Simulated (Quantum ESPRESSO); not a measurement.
## MnS2 (Hauerite): which magnetic order is lowest

Wanted: the moments of MnS2 (Hauerite) and the energy of each order that was tried.

Method: LDA; plane waves with GBRV 1.5 LDA potentials, no spin-orbit coupling, in Quantum ESPRESSO 7.5.

Report form: the programs' logs are mostly left out.

## Step 1: Starting point

The structure is cubic, space group Pa-3 (No. 205). Conventional cell: a = 6.097 Å, b = 6.097 Å, c = 6.097 Å, α = 90.00°, β = 90.00°, γ = 90.00°. Mn has 6 S at 2.59 Å nearest. Nearest to S lie 1 S at 2.09 Å and 3 Mn at 2.59 Å. Farther neighbours and most contacts between anions are not listed.

The cell comes from the Crystallography Open Database.

## Step 2: Start 1: ferro ++++

The signs are those of the starting moments on the seeded atoms, the atoms that are given a moment.

Input file pw.in:

```
&CONTROL
  calculation = 'scf'
  prefix = 'pwscf'
  outdir = './tmp'
  pseudo_dir = './pseudo'
  disk_io = 'nowf'
/
&SYSTEM
  ibrav = 0
  celldm(1) = 8
  nat = 12
  ntyp = 2
  ecutwfc = 40
  ecutrho = 280
  nbnd = 79
  occupations = 'smearing'
  smearing = 'fd'
  degauss = 0.00367493
  nspin = 2
  starting_magnetization(1) = 0.3
  starting_magnetization(2) = 0
/
&ELECTRONS
  conv_thr = 2.4d-08
  electron_maxstep = 150
  mixing_beta = 0.3
/
ATOMIC_SPECIES
Mn     54.9380 mn_lda_v1.5.uspp.F.UPF
S      32.0600 s_lda_v1.4.uspp.F.UPF
CELL_PARAMETERS alat
   1.4402075227304    0.0000000000000    0.0000000000000
   0.0000000000000    1.4402075227304    0.0000000000000
   0.0000000000000    0.0000000000000    1.4402075227304
ATOMIC_POSITIONS crystal
Mn      0.0000000000    0.0000000000    0.0000000000
Mn      0.5000000000    0.0000000000    0.5000000000
Mn      0.5000000000    0.5000000000    0.0000000000
Mn      0.0000000000    0.5000000000    0.5000000000
S       0.4012000000    0.4012000000    0.4012000000
S       0.0988000000    0.5988000000    0.9012000000
S       0.9012000000    0.0988000000    0.5988000000
S       0.5988000000    0.9012000000    0.0988000000
S       0.5988000000    0.5988000000    0.5988000000
S       0.9012000000    0.4012000000    0.0988000000
S       0.0988000000    0.9012000000    0.4012000000
S       0.4012000000    0.0988000000    0.9012000000
K_POINTS automatic
4 4 4 0 0 0
```

Started as:

```bash
$ OMP_NUM_THREADS=1 mpirun -n 4 pw.x -nk 4 -in pw.in > pw.out
```

Elapsed: 1.8 min, on 4 MPI ranks of Arm Neoverse V1, shared host; peak memory 1.1 GiB; 7.2 min of CPU time.

Spin moment in the atom's sphere by atom:

```tsv
atom	spin moment in the atom's sphere (μB)
Mn1	4.06
Mn2	4.06
Mn3	4.06
Mn4	4.06
S5	0.06
S6	0.06
S7	0.06
S8	0.06
S9	0.06
S10	0.06
S11	0.06
S12	0.06
```

Numbers from this step:

```
smearing term TS       : 0.1014 eV
magnetization          : 18.47 μB
absolute magnetization : 18.47 μB
final state            : ferromagnetic
```

## Step 3: Run 2, typed as antiferro ++−−

Changes to pw.in since step 2:

```diff
@@ -11,6 +11,6 @@
   nat = 12
-  ntyp = 2
+  ntyp = 3
   ecutwfc = 40
   ecutrho = 280
-  nbnd = 79
+  nbnd = 70
   occupations = 'smearing'
@@ -20,3 +20,4 @@
   starting_magnetization(1) = 0.3
-  starting_magnetization(2) = 0
+  starting_magnetization(2) = -0.3
+  starting_magnetization(3) = 0
 /
@@ -28,3 +29,4 @@
 ATOMIC_SPECIES
-Mn     54.9380 mn_lda_v1.5.uspp.F.UPF
+Mn1    54.9380 mn_lda_v1.5.uspp.F.UPF
+Mn2    54.9380 mn_lda_v1.5.uspp.F.UPF
 S      32.0600 s_lda_v1.4.uspp.F.UPF
@@ -35,6 +37,6 @@
 ATOMIC_POSITIONS crystal
-Mn      0.0000000000    0.0000000000    0.0000000000
-Mn      0.5000000000    0.0000000000    0.5000000000
-Mn      0.5000000000    0.5000000000    0.0000000000
-Mn      0.0000000000    0.5000000000    0.5000000000
+Mn1     0.0000000000    0.0000000000    0.0000000000
+Mn1     0.5000000000    0.0000000000    0.5000000000
+Mn2     0.5000000000    0.5000000000    0.0000000000
+Mn2     0.0000000000    0.5000000000    0.5000000000
 S       0.4012000000    0.4012000000    0.4012000000
```

Run time: 4 min. Hardware: 4 MPI ranks; peak memory 1.4 GiB; 16 min of CPU time.

Spin moment in the atom's sphere by atom:

```tsv
atom	spin moment in the atom's sphere (μB)
Mn1	4.00
Mn2	4.00
Mn3	-4.00
Mn4	-4.00
S5	-0.02
S6	-0.02
S7	0.02
S8	0.02
S9	-0.02
S10	-0.02
S11	0.02
S12	0.02
```

Numbers from this step:

- smearing term TS: 0.01986 eV
- magnetization: 0 μB
- absolute magnetization: 17.51 μB
- final state: antiferromagnetic

## Step 4: Run 3, typed as ferri +++−

Changes to pw.in since step 3:

```diff
@@ -14,3 +14,3 @@
   ecutrho = 280
-  nbnd = 70
+  nbnd = 74
   occupations = 'smearing'
@@ -39,3 +39,3 @@
 Mn1     0.5000000000    0.0000000000    0.5000000000
-Mn2     0.5000000000    0.5000000000    0.0000000000
+Mn1     0.5000000000    0.5000000000    0.0000000000
 Mn2     0.0000000000    0.5000000000    0.5000000000
```

Run time: 2.1 min. Hardware: 4 MPI ranks; peak memory 1.1 GiB; 8.3 min of CPU time.

Spin moment in the atom's sphere by atom:

```tsv
atom	spin moment in the atom's sphere (μB)
Mn1	4.06
Mn2	4.06
Mn3	4.06
Mn4	-3.90
S5	0.03
S6	0.03
S7	0.03
S8	0.06
S9	0.03
S10	0.03
S11	0.03
S12	0.06
```

Read from the output:

```
smearing term TS       : 0.03800 eV
magnetization          : 9.555 μB
absolute magnetization : 17.86 μB
final state            : ferrimagnetic
```

## Step 5: Energies of the orders

An order is kept where moments of 0.15 μB or more survive with the typed signs; meshes match where a doubled cell samples the same k points as the first cell.

Ferrimagnetic means that a moment over 0.15 μB on a transition or rare-earth metal, induced ones included, opposes the net moment. Orders:

```tsv
start	final state	typed order kept	energy over the lowest (meV a seeded atom)	largest site moment (μB)	net moment (μB a cell of the first run)	mesh matched	CPU time (s)
ferro ++++	ferromagnetic	yes	185.4	4.061	18.47	yes	434.2
antiferro ++--	antiferromagnetic	yes	0	3.998	0	yes	965.4
ferri +++-	ferrimagnetic	yes	46.75	4.064	9.555	yes	500.2
```

## Step 6: The lowest state again, with its states saved

Changes to pw.in since step 4:

```diff
@@ -5,3 +5,3 @@
   pseudo_dir = './pseudo'
-  disk_io = 'nowf'
+  disk_io = 'low'
 /
@@ -39,3 +39,3 @@
 Mn1     0.5000000000    0.0000000000    0.5000000000
-Mn1     0.5000000000    0.5000000000    0.0000000000
+Mn2     0.5000000000    0.5000000000    0.0000000000
 Mn2     0.0000000000    0.5000000000    0.5000000000
```

Elapsed: 4 min, on 4 MPI ranks; peak memory 1.4 GiB; 16 min of CPU time.

This step gave:

```
smearing term TS       : 0.01986 eV
magnetization          : 0 μB
absolute magnetization : 17.51 μB
final state            : antiferromagnetic
largest moment         : 3.998 μB
```

## Step 7: Projections on atomic orbitals

projwfc.x projects the saved states on orthogonalised atomic orbitals of the pseudopotential files.

The job ended after 5.7 s (4 MPI ranks; peak memory 0.49 GiB; 24 s of CPU time).

```tsv
atom	moment in the sphere (μB)	Löwdin moment (μB)	Löwdin charge (e)
Mn1	3.998	4.325	15.285
Mn2	3.998	4.325	15.285
Mn3	-3.998	-4.325	15.285
Mn4	-3.998	-4.325	15.285
S5	-0.020	-0.031	5.795
S6	-0.020	-0.031	5.795
S7	0.020	0.031	5.795
S8	0.020	0.031	5.795
S9	-0.020	-0.031	5.795
S10	-0.020	-0.031	5.795
S11	0.020	0.031	5.795
S12	0.020	0.031	5.795
```

## Step 8: Summary of results

* lowest state found: antiferromagnetic (from antiferro ++--)
* largest site moment: 4.00 μB
* next state with moments: ferrimagnetic, 46.8 meV a seeded atom higher

In words: The largest moment reads 4.00 μB in the sphere and 4.32 μB by Löwdin projection; a site moment hangs on how space is shared out. This is the lowest of 3 collinear or spinless starts, no proof of the ground state. No Hubbard term acts here. In such compounds local and semilocal functionals without one often delocalise the d electrons, and can shrink or lose moments and miss the size, sign and order of the couplings.

[Logs and program files are shortened in this print: banners, set-up blocks, solver, clock and traceback lines can be left out without a mark of their own.]

[Logs are printed without paths, hosts, clocks, repeated set-up lines and the standing remarks that a program may print on its own settings, such as how far it seeks lower states.]

[Hosts, paths, dates, database ids (printed as entryN), source tags and the programs' standing remarks are cut or masked in the printed files.]

[Where a cell is said to come from a database of computed structures, the database is the Materials Project.]
